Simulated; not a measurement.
# GaAs under uniaxial strain along [110]

How do the gap, the valleys and the masses of GaAs change under stress along [110]? The cell was relaxed beforehand at this level; its volume lies 0.6 % over that of the starting entry.

Calculated with an electronic-structure code; DFT r2SCAN, spin-orbit coupling, plane waves, PAW; PAW set soft_1.

## Step 1: The starting structure

The structure is cubic, space group F-43m (No. 216). The conventional cell has a = 5.665 Å, b = 5.665 Å, c = 5.665 Å, α = 90.00°, β = 90.00°, γ = 90.00°. Nearest to Ga lie 4 As at 2.45 Å. Nearest to As lie 4 Ga at 2.45 Å. Farther neighbours are not listed.

## Step 2: Tight relaxation

The runs that follow take small differences, which need a base closer to rest than an ordinary relaxation gives.

input.yaml

```yaml
crystal:
  lattice:
    - [0.0, 2.8324762587, 2.8324762587]
    - [2.8324762587, 0.0, 2.8324762587]
    - [2.8324762587, 2.8324762587, 0.0]
  atoms:
    - { symbol: Ga, position: [0.0, 0.0, 0.0] }
    - { symbol: As, position: [0.75, 0.75, 0.75] }
kpoints:
  mp_grid: { grid: [6, 6, 6] }
hamiltonian:
  xc: r2scan
  pseudopotentials: { kind: paw_fr, paw: { folder: soft_1 } }
scf:
  occupations: { method: fixed }
output:
  forces: true
  stress: true
  eigenvalues: true
magnetization:
  noncollinear: true
  spin_orbit: true
relax:
  adjacent_minimum: "off"
  f_tol: 0.001
  max_steps: 60
  cell: { stress_tol: 0.01 }
```

The run is started by

```
$ dft run input.yaml --threads 4 --pin off --max-ram 9216MiB --backend cpu --events-out ev --progress --plain --runs-dir out
```

Numbers of over 12 decimals in the logs are rounded to 6 here.

Output:

```text
Engine: dft, x86_64-unknown-linux-gnu
Pseudopotentials: kind: paw_fr
Pseudopotential: Ga, paw, valence charge 13, recommended cutoff 500 eV (meta_gga), soft_1/Ga.paw
Pseudopotential: As, paw, valence charge 15, recommended cutoff 500 eV (meta_gga), soft_1/As.paw
Functional definition: r2SCAN
  parameter k0 = 0.174
  parameter k1 = 0.065
  parameter a1 = 4.9479
[...]
F+E_penalty+E_count = -8650.27554974 eV   max|allowed force component| = 4.626e-18 eV/Å   (the final SCF, on the basis selected at the relaxed cell)
  cell:  # Å, volume = 45.4495 Å³
    - [0.0, 2.8324762587, 2.8324762587]
    - [2.8324762587, 0.0, 2.8324762587]
    - [2.8324762587, 2.8324762587, 0.0]
  atoms:
    - { symbol: Ga, position: [0.0, 0.0, 0.0] }
    - { symbol: As, position: [0.75, 0.75, 0.75] }
[key lines of the parts left out:]
SCF converged after 7 iterations
Magnetization: |M| = 0.0000 μB,  M = (+0.0000, +0.0000, +0.0000) μB
Free energy (F): -8650.275550 eV
Fermi energy:    7.709442 eV
P = ⅓ Tr σ = 0.0018 GPa (0.018 kbar)
```

Wall time 33 s (4 threads of Intel Xeon at 2.50GHz (Skylake/Cascade Lake), shared host); peak memory 0.73 GiB.

Little changed from the start: no atom moved by 0.005 Å and no cell edge by 0.1 %.

This step gave:

- free energy: -8650.2755 eV
- pressure: 0.001844 GPa
- energy per atom: -4325.1378 eV
- volume per atom: 22.72 Å³/atom
- VBM k: 0, 0, 0
- CBM k: 0, 0, 0
- gap on the ground-state mesh: 0.8659 eV
- direct gap on the ground-state mesh: 0.8659 eV

## Step 3: Cell, strain +0 %

A self-consistent run at this geometry gives its density, potential and energy.

The unstrained member of the series.

input.yaml: that of step 2 with these lines changed.

```diff
@@ -14,3 +14,3 @@
 scf:
-  occupations: { method: fixed }
+  occupations: { method: gaussian, width: 0.02 }
 output:
@@ -22,6 +22 @@
   spin_orbit: true
-relax:
-  adjacent_minimum: "off"
-  f_tol: 0.001
-  max_steps: 60
-  cell: { stress_tol: 0.01 }
```

Output:

```text
[...]
Crystal: 2 atoms, lattice volume = 45.449 Å³
Basis set: ecut = 500 eV, 1139 PW (Γ), exchange–correlation on 120×120×120 points (64 copies of the dense FFT grid, shifted against one another)
Bands: 36, of which v1, the nominal top of the filled ones, is band 28 counted from 1 (27 counted from 0)
[...]
k-point 0: bands = [... 24 lower, 7.7096, 7.7096, 7.7096, 7.7096, 8.5754, 8.5754, 11.5277, 11.5277, ... 4 higher]
  k-point 1: bands = [... 24 lower, 7.1090, 7.1090, 7.3153, 7.3186, 9.6038, 9.6038, 12.1519, 12.1519, ... 4 higher]
  k-point 2: bands = [... 24 lower, 6.5469, 6.5469, 6.7480, 6.7507, 9.1801, 9.1801, 12.6050, 12.6050, ... 4 higher]
  k-point 15: bands = [... 24 lower, 4.1203, 4.2279, 4.3253, 4.3590, 11.1967, 11.2340, 11.3607, 11.4423, ... 4 higher]
[key lines of the parts left out:]
SCF converged after 7 iterations
Magnetization: |M| = 0.0000 μB,  M = (+0.0000, +0.0000, +0.0000) μB
Free energy (F): -8650.275550 eV
Fermi energy:    8.142629 eV
P = ⅓ Tr σ = 0.0021 GPa (0.021 kbar)
```

Wall time 15 s (4 threads); peak memory 0.7 GiB; 31 s of CPU time.

The pressure is 0.00 GPa.

The run ends at a pressure of 0.00 GPa.

## Step 4: Band edges, strain +0 %

Central differences along 13 directions give the curvature at each extremum. Two step lengths are used, which the caption names.

input.yaml, the sections that differ from step 3:

```yaml
scf:
  occupations: { method: gaussian, width: 0.01 }
  n_extra_bands: 16
output:
  eigenvalues: true
  eigenstates:
    kpoints:
      - [0.0, 0.0, 0.0]
      - [0.0, 0.003606421, 0.003606421]
      - [0.003606421, 0.0, 0.003606421]
      - [0.003606421, 0.003606421, 0.0]
      - [0.002550125, 0.002550125, 0.005100249]
      - [-0.002550125, 0.002550125, 0.0]
      - [0.002550125, 0.005100249, 0.002550125]
      - [-0.002550125, 0.0, 0.002550125]
      [... 204 more points cut here ...]
checkpoint:
  read: start.run
  write: ck
  compress: false
  write_wavefunctions: false
  write_every: 100000
# crystal, kpoints, hamiltonian, magnetization: as in step 3
```

Output:

```text
[...]
Crystal: 2 atoms, lattice volume = 45.449 Å³
Basis set: ecut = 500 eV, 1139 PW (Γ), exchange–correlation on 120×120×120 points (64 copies of the dense FFT grid, shifted against one another)
Bands: 44, of which v1, the nominal top of the filled ones, is band 28 counted from 1 (27 counted from 0)
Symmetry: 24 space group operations + 24 with time reversal
[...]
k-point 0: bands = [... 24 lower, 7.7095, 7.7095, 7.7095, 7.7095, 8.5753, 8.5753, 11.5278, 11.5278, ... 12 higher]
  k-point 1: bands = [... 24 lower, 7.1089, 7.1089, 7.3151, 7.3185, 9.6038, 9.6038, 12.1519, 12.1519, ... 12 higher]
  k-point 2: bands = [... 24 lower, 6.5468, 6.5468, 6.7479, 6.7506, 9.1801, 9.1801, 12.6050, 12.6050, ... 12 higher]
  k-point 15: bands = [... 24 lower, 4.1202, 4.2279, 4.3252, 4.3590, 11.1967, 11.2340, 11.3607, 11.4423, ... 12 higher]
[key lines of the parts left out:]
SCF converged after 3 iterations
Magnetization: |M| = 0.0000 μB,  M = (+0.0000, +0.0000, +0.0000) μB
Free energy (F): -8650.275550 eV
Fermi energy:    8.142439 eV
```

Elapsed: 55 s, on 4 threads; peak memory 0.92 GiB; 3.1 min of CPU time.

Principal masses from central differences at 0.008 and 0.03 1/Å; none where several bands meet, where no mass tensor could be fitted or where the gap at the point is too small for a parabola. Band extrema:

| band | point | k1 | k2 | k3 | valleys in the zone | degeneracy | E - E_VBM (eV) | direct gap there (eV) | m1 (m_e) | m2 (m_e) | m3 (m_e) | DOS mass of one valley (m_e) | conductivity mass (m_e) | non-parabolicity (1/eV) |
| --- | --- | --- | --- | --- | --- | --- | --- | --- | --- | --- | --- | --- | --- | --- |
| conduction | Γ | 0 | 0 | 0 | 1 | 2 | 0.8659 | 0.8659 | 0.0501 | 0.0501 | 0.0501 | 0.0501 | 0.0501 | 1.2 |
| conduction | L | 0 | 0 | -0.5 | 4 | 2 | 1.251 | 2.435 | 0.109 | 0.109 | 1.71 | 0.274 | 0.159 | 0.32 |
| conduction | Γ-X | 0 | 0.4245 | 0.4245 | 6 | 2 | 1.605 | 4.329 | 0.215 | 0.215 | 1.02 | 0.361 | 0.292 | - |
| valence | Γ | 0 | 0 | 0 | 1 | 4 | 0 | 0.8659 | - | - | - | - | - | - |

The gap is 0.866 eV.

## Step 5: Cell, strain -0.5 %

The strain along the axis is imposed. The two axes across it are adjusted in a few runs until their stresses vanish, with the ions relaxed where symmetry leaves them free; the last run is shown.

The cell differs from the one that the last finished run ended in (c 4.006 → 3.986 Å).

input.yaml, the sections that differ from step 4:

```yaml
crystal:
  lattice:
    - [-0.0073245994, 2.8256384768, 2.8381759752]
    - [2.8256384768, -0.0073245994, 2.8381759752]
    - [2.8183138774, 2.8183138774, 0.0]
  atoms:
    - { symbol: Ga, position: [0.0, 0.0, 0.0] }
    - { symbol: As, position: [0.75, 0.75, 0.75] }
scf:
  occupations: { method: gaussian, width: 0.02 }
output:
  forces: true
  stress: true
  eigenvalues: true
relax:
  adjacent_minimum: "off"
  f_tol: 0.001
  max_steps: 60
# kpoints, hamiltonian, magnetization: as in step 4
# checkpoint: removed
```

Output:

```text
[...]
k-point 45: bands = [... 24 lower, 4.8416, 4.8416, 4.9458, 4.9458, 9.4177, 9.4177, 9.6383, 9.6383, ... 4 higher]
--- Relaxed structure (4 steps of the walk, 4 accepted, 0 SCFs on fresh bases) ---
  F+E_penalty+E_count = -8650.27511834 eV   max|allowed force component| = 1.498e-4 eV/Å
  atoms:
    - { symbol: Ga, position: [0.000333094, 0.000333094, -0.000333094] }
    - { symbol: As, position: [0.749667, 0.749667, 0.750333] }
[key lines of the parts left out:]
SCF converged after 2 iterations
Magnetization: |M| = 0.0000 μB,  M = (+0.0000, +0.0000, +0.0000) μB
Free energy (F): -8650.275118 eV
Fermi energy:    8.199194 eV
P = ⅓ Tr σ = 0.2096 GPa (2.096 kbar)
```

Wall time 91 s (4 threads); peak memory 0.81 GiB; 3.9 min of CPU time.

Hardly anything moved in the relaxation; the energy changed by under 0.2 meV an atom.

With a free strain of +0.02 % and +0.20 %, built into this cell, the stress on the free axes is gone.

## Step 6: Band edges, strain -0.5 %

input.yaml

```yaml
crystal:
  lattice:
    - [-0.0073245994, 2.8256384768, 2.8381759752]
    - [2.8256384768, -0.0073245994, 2.8381759752]
    - [2.8183138774, 2.8183138774, 0.0]
  atoms:
    - { symbol: Ga, position: [0.0003330943, 0.0003330943, -0.0003330943] }
    - { symbol: As, position: [0.7496669057, 0.7496669057, 0.7503330943] }
kpoints:
  mp_grid: { grid: [6, 6, 6] }
hamiltonian:
  xc: r2scan
  pseudopotentials: { kind: paw_fr, paw: { folder: soft_1 } }
scf:
  occupations: { method: gaussian, width: 0.01 }
  n_extra_bands: 16
output:
  eigenvalues: true
  eigenstates:
    kpoints:
      - [0.0, 0.0, 0.0]
      - [-9.326e-06, 0.003597715, 0.003588389]
      - [0.003597715, -9.326e-06, 0.003588389]
      - [0.003613678, 0.003613678, 0.0]
      - [0.002537374, 0.002537374, 0.005074748]
      - [-0.002550563, 0.002550563, 0.0]
      - [0.002548662, 0.005099225, 0.002537374]
      - [-0.002561851, -1.1288e-05, 0.002537374]
      [... 204 more points cut here ...]
magnetization:
  noncollinear: true
  spin_orbit: true
checkpoint:
  read: start.run
  write: ck
  compress: false
  write_wavefunctions: false
  write_every: 100000
```

Output:

```text
[...]
Crystal: 2 atoms, lattice volume = 45.321 Å³
Basis set: ecut = 500 eV, 1139 PW (Γ), exchange–correlation on 120×120×120 points (64 copies of the dense FFT grid, shifted against one another)
Bands: 44, of which v1, the nominal top of the filled ones, is band 28 counted from 1 (27 counted from 0)
Symmetry: 4 space group operations + 4 with time reversal
[...]
k-point 0: bands = [... 24 lower, 7.7323, 7.7323, 7.7634, 7.7634, 8.6350, 8.6350, 11.5633, 11.5633, ... 12 higher]
  k-point 1: bands = [... 24 lower, 7.1349, 7.1367, 7.3419, 7.3452, 9.6368, 9.6373, 12.1810, 12.1834, ... 12 higher]
  k-point 2: bands = [... 24 lower, 6.5683, 6.5690, 6.7702, 6.7730, 9.2025, 9.2029, 12.6356, 12.6356, ... 12 higher]
  k-point 45: bands = [... 24 lower, 4.8416, 4.8416, 4.9458, 4.9458, 9.4177, 9.4177, 9.6383, 9.6383, ... 12 higher]
[key lines of the parts left out:]
SCF converged after 3 iterations
Magnetization: |M| = 0.0000 μB,  M = (+0.0000, +0.0000, +0.0000) μB
Free energy (F): -8650.275118 eV
Fermi energy:    8.199192 eV
```

Elapsed: 71 s, on 4 threads; peak memory 0.94 GiB; 3.7 min of CPU time.

Principal masses from central differences at 0.008 and 0.03 1/Å; none where several bands meet, where no mass tensor could be fitted or where the gap at the point is too small for a parabola; none for the valence maximum, since another band lies close below it and the curvature changes within a few kT or between the two step lengths. Band extrema:

| band | point | k1 | k2 | k3 | valleys in the zone | degeneracy | E - E_VBM (eV) | direct gap there (eV) | m1 (m_e) | m2 (m_e) | m3 (m_e) | DOS mass of one valley (m_e) | conductivity mass (m_e) | non-parabolicity (1/eV) |
| --- | --- | --- | --- | --- | --- | --- | --- | --- | --- | --- | --- | --- | --- | --- |
| conduction | Γ | 0 | 0 | 0 | 1 | 2 | 0.8717 | 0.8717 | 0.0505 | 0.0514 | 0.0517 | 0.0512 | 0.0512 | 1.1 |
| conduction | L | 0 | 0.5 | 0 | 2 | 2 | 1.269 | 2.457 | 0.108 | 0.111 | 1.7 | 0.273 | 0.159 | 0.45 |
| conduction | L | 0 | 0 | 0.5 | 2 | 2 | 1.217 | 2.434 | 0.109 | 0.109 | 1.69 | 0.272 | 0.159 | 0.44 |
| valence | Γ | 0 | 0 | 0 | 1 | 2 | 0 | 0.8717 | - | - | - | - | - | - |

The gap is 0.872 eV, +6 meV against the first member of the series.

## Step 7: Cell, strain +0.5 %

The cell differs from the one that the last finished run ended in (c 3.986 → 4.026 Å, α 60.2 → 59.8°, β 60.2 → 59.8°; other edges change by under 0.2 %).

input.yaml, the sections that differ from step 6:

```yaml
crystal:
  lattice:
    - [0.0073245994, 2.8393140406, 2.8267765422]
    - [2.8393140406, 0.0073245994, 2.8267765422]
    - [2.84663864, 2.84663864, 0.0]
  atoms:
    - { symbol: Ga, position: [0.0, 0.0, 0.0] }
    - { symbol: As, position: [0.75, 0.75, 0.75] }
scf:
  occupations: { method: gaussian, width: 0.02 }
output:
  forces: true
  stress: true
  eigenvalues: true
relax:
  adjacent_minimum: "off"
  f_tol: 0.001
  max_steps: 60
# kpoints, hamiltonian, magnetization: as in step 6
# checkpoint: removed
```

Output:

```text
[...]
Crystal: 2 atoms, lattice volume = 45.577 Å³
Basis set: ecut = 500 eV, 1159 PW (Γ), exchange–correlation on 120×120×120 points (64 copies of the dense FFT grid, shifted against one another)
Bands: 36, of which v1, the nominal top of the filled ones, is band 28 counted from 1 (27 counted from 0)
[...]
k-point 45: bands = [... 24 lower, 4.7473, 4.7473, 4.8502, 4.8502, 9.3128, 9.3128, 9.5075, 9.5075, ... 4 higher]
--- Relaxed structure (4 steps of the walk, 4 accepted, 0 SCFs on fresh bases) ---
  F+E_penalty+E_count = -8650.27512987 eV   max|allowed force component| = 1.474e-4 eV/Å
  atoms:
    - { symbol: Ga, position: [-0.000328421, -0.000328421, 0.000328421] }
    - { symbol: As, position: [0.750328, 0.750328, 0.749672] }
[key lines of the parts left out:]
SCF converged after 2 iterations
Magnetization: |M| = 0.0000 μB,  M = (+0.0000, +0.0000, +0.0000) μB
Free energy (F): -8650.275130 eV
Fermi energy:    8.100597 eV
P = ⅓ Tr σ = -0.2006 GPa (-2.006 kbar)
```

It took 95 s on 4 threads; peak memory 0.81 GiB.

No atom moved by 0.005 Å in the relaxation.

With a free strain of -0.02 % and -0.20 %, built into this cell, the stress on the free axes is gone.

## Step 8: Band edges, strain +0.5 %

input.yaml

```yaml
crystal:
  lattice:
    - [0.0073245994, 2.8393140406, 2.8267765422]
    - [2.8393140406, 0.0073245994, 2.8267765422]
    - [2.84663864, 2.84663864, 0.0]
  atoms:
    - { symbol: Ga, position: [-0.0003284212, -0.0003284212, 0.0003284212] }
    - { symbol: As, position: [0.7503284212, 0.7503284212, 0.7496715788] }
kpoints:
  mp_grid: { grid: [6, 6, 6] }
hamiltonian:
  xc: r2scan
  pseudopotentials: { kind: paw_fr, paw: { folder: soft_1 } }
scf:
  occupations: { method: gaussian, width: 0.01 }
  n_extra_bands: 16
output:
  eigenvalues: true
  eigenstates:
    kpoints:
      - [0.0, 0.0, 0.0]
      - [9.326e-06, 0.003615127, 0.003624453]
      - [0.003615127, 9.326e-06, 0.003624453]
      - [0.003599164, 0.003599164, 0.0]
      - [0.002562875, 0.002562875, 0.00512575]
      - [-0.002549686, 0.002549686, 0.0]
      - [0.002551587, 0.005101274, 0.002562875]
      - [-0.002538399, 1.1288e-05, 0.002562875]
      [... 204 more points cut here ...]
magnetization:
  noncollinear: true
  spin_orbit: true
checkpoint:
  read: start.run
  write: ck
  compress: false
  write_wavefunctions: false
  write_every: 100000
```

Output:

```text
[...]
Crystal: 2 atoms, lattice volume = 45.577 Å³
Basis set: ecut = 500 eV, 1159 PW (Γ), exchange–correlation on 120×120×120 points (64 copies of the dense FFT grid, shifted against one another)
Bands: 44, of which v1, the nominal top of the filled ones, is band 28 counted from 1 (27 counted from 0)
Symmetry: 4 space group operations + 4 with time reversal
[...]
k-point 0: bands = [... 24 lower, 7.6591, 7.6591, 7.6863, 7.6863, 8.5149, 8.5149, 11.4874, 11.4874, ... 12 higher]
  k-point 1: bands = [... 24 lower, 7.0814, 7.0832, 7.2887, 7.2920, 9.5701, 9.5706, 12.1125, 12.1161, ... 12 higher]
  k-point 2: bands = [... 24 lower, 6.5246, 6.5252, 6.7266, 6.7293, 9.1575, 9.1580, 12.5741, 12.5741, ... 12 higher]
  k-point 45: bands = [... 24 lower, 4.7473, 4.7473, 4.8502, 4.8502, 9.3128, 9.3128, 9.5075, 9.5075, ... 12 higher]
[key lines of the parts left out:]
SCF converged after 3 iterations
Magnetization: |M| = 0.0000 μB,  M = (+0.0000, +0.0000, +0.0000) μB
Free energy (F): -8650.275130 eV
Fermi energy:    8.100595 eV
```

It took 71 s on 4 threads; peak memory 0.94 GiB; 3.9 min of CPU time.

Principal masses from central differences at 0.008 and 0.03 1/Å; none where several bands meet, where no mass tensor could be fitted or where the gap at the point is too small for a parabola; none for the valence maximum, since another band lies close below it and the curvature changes within a few kT or between the two step lengths. Band extrema:

| band | point | k1 | k2 | k3 | valleys in the zone | degeneracy | E - E_VBM (eV) | direct gap there (eV) | m1 (m_e) | m2 (m_e) | m3 (m_e) | DOS mass of one valley (m_e) | conductivity mass (m_e) | non-parabolicity (1/eV) |
| --- | --- | --- | --- | --- | --- | --- | --- | --- | --- | --- | --- | --- | --- | --- |
| conduction | Γ | 0 | 0 | 0 | 1 | 2 | 0.8286 | 0.8286 | 0.0486 | 0.049 | 0.0497 | 0.0491 | 0.0491 | 1.2 |
| conduction | L | 0 | 0.5 | 0 | 2 | 2 | 1.201 | 2.405 | 0.108 | 0.11 | 1.69 | 0.272 | 0.158 | 0.4 |
| conduction | L | 0 | 0 | 0.5 | 2 | 2 | 1.254 | 2.435 | 0.109 | 0.11 | 1.71 | 0.273 | 0.159 | 0.4 |
| valence | Γ | 0 | 0 | 0 | 1 | 2 | 0 | 0.8286 | - | - | - | - | - | - |

The gap is 0.829 eV, -37 meV against the first member of the series.

## Step 9: Cell, strain -1 %

The cell differs from the one that the last finished run ended in (c 4.026 → 3.966 Å, α 59.8 → 60.3°, β 59.8 → 60.3°; other edges change by under 0.2 %).

input.yaml, the sections that differ from step 8:

```yaml
crystal:
  lattice:
    - [-0.0146491988, 2.8188006949, 2.8438756918]
    - [2.8188006949, -0.0146491988, 2.8438756918]
    - [2.8041514961, 2.8041514961, 0.0]
  atoms:
    - { symbol: Ga, position: [0.0, 0.0, 0.0] }
    - { symbol: As, position: [0.75, 0.75, 0.75] }
scf:
  occupations: { method: gaussian, width: 0.02 }
output:
  forces: true
  stress: true
  eigenvalues: true
relax:
  adjacent_minimum: "off"
  f_tol: 0.001
  max_steps: 60
# kpoints, hamiltonian, magnetization: as in step 8
# checkpoint: removed
```

Output:

```text
[...]
Crystal: 2 atoms, lattice volume = 45.192 Å³
Basis set: ecut = 500 eV, 1147 PW (Γ), exchange–correlation on 120×120×120 points (64 copies of the dense FFT grid, shifted against one another)
Bands: 36, of which v1, the nominal top of the filled ones, is band 28 counted from 1 (27 counted from 0)
[...]
k-point 45: bands = [... 24 lower, 4.8677, 4.8677, 5.0177, 5.0177, 9.4488, 9.4488, 9.7280, 9.7280, ... 4 higher]
--- Relaxed structure (4 steps of the walk, 4 accepted, 0 SCFs on fresh bases) ---
  F+E_penalty+E_count = -8650.27377899 eV   max|allowed force component| = 3.664e-4 eV/Å
  atoms:
    - { symbol: Ga, position: [0.000670954, 0.000670954, -0.000670954] }
    - { symbol: As, position: [0.749329, 0.749329, 0.750671] }
[key lines of the parts left out:]
SCF converged after 2 iterations
Magnetization: |M| = 0.0000 μB,  M = (+0.0000, +0.0000, +0.0000) μB
Free energy (F): -8650.273779 eV
Fermi energy:    8.257318 eV
P = ⅓ Tr σ = 0.4226 GPa (4.226 kbar)
```

Elapsed: 1.7 min, on 4 threads; peak memory 0.81 GiB; 4 min of CPU time.

Hardly anything moved in the relaxation; the energy changed by under 0.2 meV an atom.

With a free strain of +0.03 % and +0.40 %, built into this cell, the stress on the free axes is gone.

(Continued in part 2 of 3.)

[Launcher and loader lines and one remark on files are left out of these logs.]

[Logs are printed without paths, hosts, clocks, repeated set-up lines and the standing remarks that a program may print on its own settings, such as how far it seeks lower states.]

[Hosts, paths, dates, database ids (printed as entryN), source tags and the programs' standing remarks are cut or masked in the printed files.]
